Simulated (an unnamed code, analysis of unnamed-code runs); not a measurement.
# Charge state 0 of V_Br in LiBr (Fm-3m), part 2 of 2

Aim: the structure, spin and electronic states of V_Br in LiBr (Fm-3m) with charge 0. The model is a cell of 90 host atoms with 1 Br taken out.

unnamed code; plane-wave PAW DFT, PBE; relaxation and single points of a defect supercell.

So far: Set-up; Relaxing the atoms, PBE.

## 3. Single point

Level of this step: plane-wave PAW DFT, PBE; single point of a neutral defect supercell on the structure relaxed with PBE (unnamed code).

This run also reports how far each state near the gap is spread, and the spin density at the nuclei.

The input, q0_M1.point/input.yaml:

```yaml
crystal:
  checkpoint: "../q0_M1.relax_smeared.run"
  host: checkpoint
basis:
  ecutwfc: 420
  xc_grid: 2
hamiltonian:
  xc: pbe
kpoints:
  mp_grid: { grid: [1, 1, 1] }
magnetization:
  spin_polarized: true
  initial_magnetization: 1
  spin_locking: { lock_magnetization: hard }
scf:
  occupations: { method: fermi_dirac, width: 0.01 }
  max_iter: 60
output:
  forces: true
  eigenvalues: true
  charged_corrections:
    epsilon: 3.56
    static_epsilon: 12.63
    defect_position: [0.5, 0.5, 0.5]
  eigenstates: { localisation: true }
  populations: true
  efg: {}
  band_densities: [{ bands: [v1, v1] }, { bands: [c1, c1] }]
  write_density: true
  write_potential: true
  volumetric_format: npy
checkpoint:
  read: "../q0_M1.relax_smeared.run"
  write: "../q0_M1.point.run"
  compress: false
  write_wavefunctions: false
  write_every: 100000
```

Started as:

```sh
$ dft run input.yaml --threads 4 --pin off --max-ram 7536MiB --backend cpu --events-out ev --progress --plain --runs-dir out
```

Numbers of over 12 decimals in the logs are rounded to 6 here.

The log of the run:

```text
[...]
crystal.checkpoint: the structure is that of <dir>, a `relax` run, at its step 4: its result, under pbe at a charge of 0 e; 89 atoms read, 0 with a starting moment; crystal.structure_sha256 for this input is
[...]
Crystal: 89 atoms, lattice volume = 1880.800 Å³
Basis set: ecut = 420 eV, 36763 PW (Γ), exchange–correlation on 160×160×270 points (8 copies of the dense FFT grid, shifted against one another)
Bands: 311, of which v1, the nominal top of the filled ones, is band 222 counted from 1 (221 counted from 0)
Symmetry: 1 space group operations
[...]
k-points: 1
[...]
Starting moments: Σ|m| = 1 μB on 89 of 89 sites; this step starts from the density that it was given
[...]
SCF iter   1: F=—  HF=-131804.627815 eV  |F-HF|=—  |Δ(HF+E_count)|=         —  Δρ=8.87e-7 (↑8.15e-7 ↓8.87e-7)  dr2=4.71e-8  dr2_m=3.87e-10  M=1.000 μB ∫|m|=1.036 μB  β_m=0.30  ethr=3.37e-11  ⟨swp⟩=4.0  Hψ=1479  notcnv=0
[...]
SCF iter   2: F=-131804.627815 eV  HF=-131804.627815 eV  |F-HF|=2.52e-8  |Δ(HF+E_count)|=   1.76e-8  Δρ=6.65e-7 (↑6.14e-7 ↓6.65e-7)  dr2=2.67e-8  dr2_m=2.24e-10  M=1.000 μB ∫|m|=1.036 μB  ethr=1.06e-11  ⟨swp⟩=6.5  Hψ=2578  notcnv=0
SCF 1 converged in 2 iterations: F = -131804.627815 eV  dr2 = 2.67e-8
[...]
SCF converged after 2 iterations
Magnetization: 1.0000 μB (222.0000 up, 221.0000 down)
Absolute magnetization: 1.0369 μB (∫|ρ↑−ρ↓|, with the PAW one-centre terms)
[...]
Per-site moments (μB) at R_I (Å): [(6.40281370639446e-5, 1.135750), (2.4748656196210448e-5, 1.135442), (2.717478503599046e-5, 1.134501), [... 86 left out ...]
Free energy (F): -131804.627815 eV
[...]
Internal energy: -131804.627815 eV  (E = F + TS)
E sigma→0 (E₀):  -131804.627815 eV
Fermi energy:    5.794586 (↑ 6.142282, ↓ 4.053043) eV
[...]
--- Forces (eV/Å), atoms counted from 1 ---
  atom   1  Li    -0.00006749     0.00023725     0.00041121
  atom   2  Br    -0.00038044    -0.00058255     0.00010182
  [... 35 atoms left out ...]
  atom  38  Br     0.00006867     0.00167778    -0.00186947
  [... 5 atoms left out ...]
  atom  44  Br    -0.00043948    -0.00081079    -0.00003479
  [... 1 atom left out ...]
  atom  46  Li    -0.00016657    -0.00072435     0.00432838
  atom  47  Br     0.00166449     0.00177900    -0.00031776
  [... 6 atoms left out ...]
  atom  54  Li    -0.00037413     0.00246655    -0.00009513
  [... 1 atom left out ...]
  atom  56  Li    -0.00294403    -0.00092052     0.00033440
  [... 16 atoms left out ...]
  atom  73  Br    -0.00034985    -0.00051782     0.00047584
  atom  74  Li     0.00338059     0.00065869    -0.00012032
  [... 1 atom left out ...]
  atom  76  Li     0.00004853    -0.00364253     0.00098028
  [... 7 atoms left out ...]
  atom  84  Li    -0.00035829     0.00019973    -0.00270255
  [... 5 atoms left out ...]
  max |Σ_I F_I| component: 2.56e-5 eV/Å
--- PAW observables at the nuclei: V_zz in 10²¹ V/m², potentials from the cell's mean, atoms counted from 1 ---
  [... 74 lines on atoms farther from the defect left out ...]
  atom  38  Br V_zz =    +2.185420   η = 0.1867   by run symmetry: allowed
            electrostatic potential = -4905.206387 V   contact ρ = 293235.982862 e/Å³   contact ρ_s (e/Å³): all electrons +0.474270, valence +0.464239
  [... 10 lines on atoms farther from the defect left out ...]
  atom  44  Br V_zz =    +2.241770   η = 0.2003   by run symmetry: allowed
[...]
atom  46  Li V_zz =    +0.020424   η = 0.3596   by run symmetry: allowed
[...]
atom  47  Br V_zz =    +2.243203   η = 0.1950   by run symmetry: allowed
[...]
atom  54  Li V_zz =    +0.020133   η = 0.3901   by run symmetry: allowed
[...]
atom  56  Li V_zz =    +0.020302   η = 0.3834   by run symmetry: allowed
[...]
atom  73  Br V_zz =    +2.182130   η = 0.1879   by run symmetry: allowed
[...]
atom  74  Li V_zz =    +0.020410   η = 0.3889   by run symmetry: allowed
[...]
atom  76  Li V_zz =    +0.020391   η = 0.3825   by run symmetry: allowed
[...]
atom  84  Li V_zz =    +0.020519   η = 0.3594   by run symmetry: allowed
[...]
--- Band table (eV) ---
[...]
--- Löwdin populations: 89 sites ---
  site symbol       q [e]    m [muB]
     0     Li      2.3781     0.0004
     1     Br      7.5610     0.0001
  [... 35 atoms left out ...]
    37     Br      7.5632     0.0122
  [... 5 atoms left out ...]
    43     Br      7.5629     0.0121
  [... 1 atom left out ...]
    45     Li      2.4277     0.0899
    46     Br      7.5630     0.0121
  [... 6 atoms left out ...]
    53     Li      2.4278     0.0902
  [... 1 atom left out ...]
    55     Li      2.4277     0.0901
  [... 16 atoms left out ...]
    72     Br      7.5632     0.0122
    73     Li      2.4275     0.0898
  [... 1 atom left out ...]
    75     Li      2.4274     0.0896
  [... 7 atoms left out ...]
    83     Li      2.4280     0.0904
  [... 5 atoms left out ...]
  spilling = 0.006730 (of n_electrons = 443.000000)
--- Band densities, each state counted as filled ---
  window                                       electrons  max residual (eV)  cut levels
  bands: [v1, v1]                    1.000000 + 1.000000             3.4e-4           0
  bands: [c1, c1]                    1.000000 + 1.000000             1.6e-4           0
```

Wall time 24 s (4 threads of Intel Xeon Platinum 8488C (Sapphire Rapids), shared host); peak memory 3.2 GiB.

States next to the filling edge at the first k-point, on the run's own zero (eigenstates.tsv). The participation number counts the atoms that a state is spread over, of 89; bands count from 0.

```csv
spin,band,energy (eV),occupation,participation,largest share on,share
down,215,1.767,1.00,37.1,Br6,0.05
down,216,1.791,1.00,35.9,Br28,0.04
down,217,1.791,1.00,35.9,Br83,0.04
down,218,1.865,1.00,48.7,Br83,0.03
down,219,1.873,1.00,46.3,Br81,0.03
down,220,1.874,1.00,46.1,Br2,0.03
down,221,6.224,0.00,16.4,Li54,0.10
down,222,6.997,0.00,75.9,Li54,0.03
down,223,7.596,0.00,78.2,Li58,0.02
down,224,7.651,0.00,71.5,Li41,0.02
down,225,7.656,0.00,83.0,Li82,0.02
up,216,1.789,1.00,36.2,Br28,0.04
up,217,1.789,1.00,36.2,Br83,0.04
up,218,1.863,1.00,48.5,Br83,0.03
up,219,1.872,1.00,45.8,Br81,0.03
up,220,1.873,1.00,45.6,Br2,0.03
up,221,5.365,1.00,10.9,Li54,0.12
up,222,6.919,0.00,84.1,Li9,0.02
up,223,7.544,0.00,47.6,Li46,0.04
up,224,7.617,0.00,47.8,Li11,0.03
up,225,7.650,0.00,82.8,Li45,0.02
up,226,7.705,0.00,72.1,Li7,0.03
```

Under PBE at the zone centre alone, the highest filled state is spin up, spread over 11 of 89 atoms, and the lowest empty one, 0.86 eV above it, is spin down, spread over 16 of 89 atoms.

Löwdin populations of the atoms near the centre, and their excess over far atoms of the same element, which can also hold differences between inequivalent host sites (the log counts sites from 0):

```csv
atom,distance from the centre (Å),electrons,excess
Li74,2.74,2.428,0.049
Li76,2.74,2.427,0.049
Li84,2.74,2.428,0.049
Li54,2.75,2.428,0.049
Li56,2.75,2.428,0.049
Li46,2.75,2.428,0.049
Br38,3.86,7.563,0.003
Br73,3.86,7.563,0.003
```

The atoms' spheres hold 0.23 of the 1 μB, none over 0.03 μB.

Contact couplings A = (2/3) μ0 ge μB gN μN ρs / (2S h), for each element's most abundant magnetic isotope:

```csv
atom,isotope,distance from the centre (Å),contact spin density (e/Å³),A (MHz)
Br55,79Br,3.87,0.769,128.1
Br16,79Br,3.87,0.769,128.1
Br36,79Br,3.87,0.769,128.1
Br75,79Br,3.87,0.769,128.1
Br26,79Br,3.88,0.750,124.8
Br65,79Br,3.87,0.747,124.5
Br47,79Br,3.86,0.496,82.7
Br44,79Br,3.86,0.496,82.6
Br53,79Br,3.87,0.476,79.2
Br73,79Br,3.86,0.475,79.1
```

Spin density in the ac plane at fractional y = 0.500, through the centre, with atoms of Br within 0.45 Å of it.

Ten even steps from '0' (-0.06 × 1e-2 e/Å³) to '9' (2.96 × 1e-2 e/Å³), each cell a mean:
```
000000000000000000000000000000000
000000000000000000000000000000000
000000000000000000000000000000000
000000000000000000000000000000000
000000000000000000000000000000000
000000000000000000000000000000000
000000000000000000000000000000000
000000110000000000000000000000000
000000000001111000000000000000000
000000000123444432100000000000000
000000000235678876542100000000000
110000000124689999875420000000011
000000000012467899987642000000000
000000000000123567776542100000000
000000000000000122333321000000000
000000000000000000000000000000000
000000000000000000000000011000000
000000000000000000000000000000000
000000000000000000000000000000000
000000000000000000000000000000000
000000000000000000000000000000000
000000000000000000000000000000000
000000000000000000000000000000000
000000000000000000000000000000000
```
Columns run along a (11.7 Å), rows up along c (19.5 Å). Atoms in or near the plane, at fractional coordinates: Br at (0.17, 0.10), Br at (0.17, 0.30), Br at (0.17, 0.50), Br at (0.17, 0.70), Br at (0.17, 0.90), Br at (0.50, 0.10), Br at (0.50, 0.30), Br at (0.50, 0.70), Br at (0.50, 0.90), Br at (0.83, 0.10), Br at (0.83, 0.30), Br at (0.83, 0.50), Br at (0.83, 0.70), Br at (0.83, 0.90).

Electrostatic potential energy in the ac plane at fractional y = 0.500, through the centre, with atoms of Br within 0.45 Å of it. With pseudopotentials it is smooth inside the atoms' cores, unlike the true potential.

Ten even steps from '0' (-70 eV) to '9' (8 eV), each cell a mean:
```
999999999999999999999999999999999
998523589999985235899999852358999
999720027999997200279999972002799
999997668999999976689999999766899
999999999999999999999999999999999
999989999999999899999999988999999
998511379999984113799999841137999
999841016999997310279999984102799
999998778999999987789999999888899
999999999999999999999999999999999
999878999999999999999999987899999
998500158999999999999999840026999
999962126999999999999999985213799
999999989999999999999999999999999
999999999999999999999999999999999
999756899999997568999999865689999
998500048999995100489999850004899
999974337999999743479999997434799
999999999999999999999999999999999
999999999999999999999999999999999
998644799999986447999999864479999
999610037999996100389999961003799
999986457999999864579999998645799
999999999999999999999999999999999
```
Columns run along a (11.7 Å; values clipped at the 3rd and 97th percentile), rows up along c (19.5 Å). Atoms in or near the plane, at fractional coordinates: Br at (0.17, 0.10), Br at (0.17, 0.30), Br at (0.17, 0.50), Br at (0.17, 0.70), Br at (0.17, 0.90), Br at (0.50, 0.10), Br at (0.50, 0.30), Br at (0.50, 0.70), Br at (0.50, 0.90), Br at (0.83, 0.10), Br at (0.83, 0.30), Br at (0.83, 0.50), Br at (0.83, 0.70), Br at (0.83, 0.90).

Valence density in the ac plane at fractional y = 0.500, through the centre, with atoms of Br within 0.45 Å of it. It is the smooth field of the valence electrons, not physical close to the nuclei.

Ten even steps from '0' (0.0 e/Å³) to '9' (1.1 e/Å³), each cell a mean:
```
011221000000012210000000122100000
014897741000149977410001489774100
002685596200026855962000268559620
000125675210001256752100012567521
000000000000000000000000000000000
012332100000123321000001234310000
014897762000149877620001498676200
001586697300015866972000158669720
000013554210000135542000001355420
000000000000000000000000000000000
013564210000000000000001355421000
014985773100000000000001598577310
001377797310000000000000147779720
000001333100000000000000000233310
000100000000001000000000010000000
014676420000147764200001477642000
014884684100138846941001487468410
000257897310002578973100025789620
000001222100000011211000000112110
001111000000011110000000111100000
014887631000148876310001488763100
003784596100037845952000378459520
000146886210001468863100014688631
000000111000000001110000000011100
```
Columns run along a (11.7 Å), rows up along c (19.5 Å). Atoms in or near the plane, at fractional coordinates: Br at (0.17, 0.10), Br at (0.17, 0.30), Br at (0.17, 0.50), Br at (0.17, 0.70), Br at (0.17, 0.90), Br at (0.50, 0.10), Br at (0.50, 0.30), Br at (0.50, 0.70), Br at (0.50, 0.90), Br at (0.83, 0.10), Br at (0.83, 0.30), Br at (0.83, 0.50), Br at (0.83, 0.70), Br at (0.83, 0.90).

From the caveats of place-levels on the PBE run of this state at the zone centre alone, each cut to its opening words:

- charge 0 (1 μB): its only k-point is the zone centre, where a defect's energies can be off by tenths of an eV or more
- charge 0 (1 μB): flagged: stability check not made

## 4. Summary of results

```json
{
 "charge": "0",
 "total moment": "1.00 μB, locked in the input",
 "energy gained in the first finished relaxation of this state as set up": "0.19 eV, from the randomly displaced start",
 "largest displacement from the ideal sites": "0.03 Å",
 "atoms nearest to the centre": "Li 2.74, Li 2.74, Li 2.74, Li 2.75, Li 2.75, Li 2.75 Å",
 "highest filled state at the first k-point": "spin up, spread over 11 of 89 atoms",
 "lowest empty state at the first k-point": "0.86 eV above it, spin down, spread over 16 of 89 atoms",
 "largest contact hyperfine coupling": "128 MHz (79Br, Br55)"
}
```

In words: At charge 0 the cell relaxes by 0.19 eV from its start (a figure that depends in part on that start) in its first finished relaxation; after the last one (PBE) atoms stand up to 0.03 Å from the ideal sites; at the first k-point the highest filled state is spread over 11 of 89 atoms and the lowest empty one lies 0.86 eV above it. place-levels (PBE) holds charge 0 at 1 μB. The energy fell by 0.185 eV from the randomly displaced start; against the sites as typed, Br47 ends farthest off, by 0.03 Å, once the mean shift is taken out. Keep in mind: sampling at the zone centre alone can move energies of charged and open-shell states by tenths of an eV or more in cells of this size; PBE makes the gap too small and tends to spread out bound carriers.

[Logs are printed without paths, hosts, clocks, repeated set-up lines and the standing remarks that a program may print on its own settings, such as how far it seeks lower states.]

[Hosts, paths, dates, database ids (printed as entryN), source tags and the programs' standing remarks are cut or masked in the printed files.]

[A defect's name tells the site on which it was built; relaxed atoms can leave that site.]

[For some hosts the program warned that the k-mesh of the response run may be too coarse for force constants and the static dielectric constant; such warnings are not shown here.]
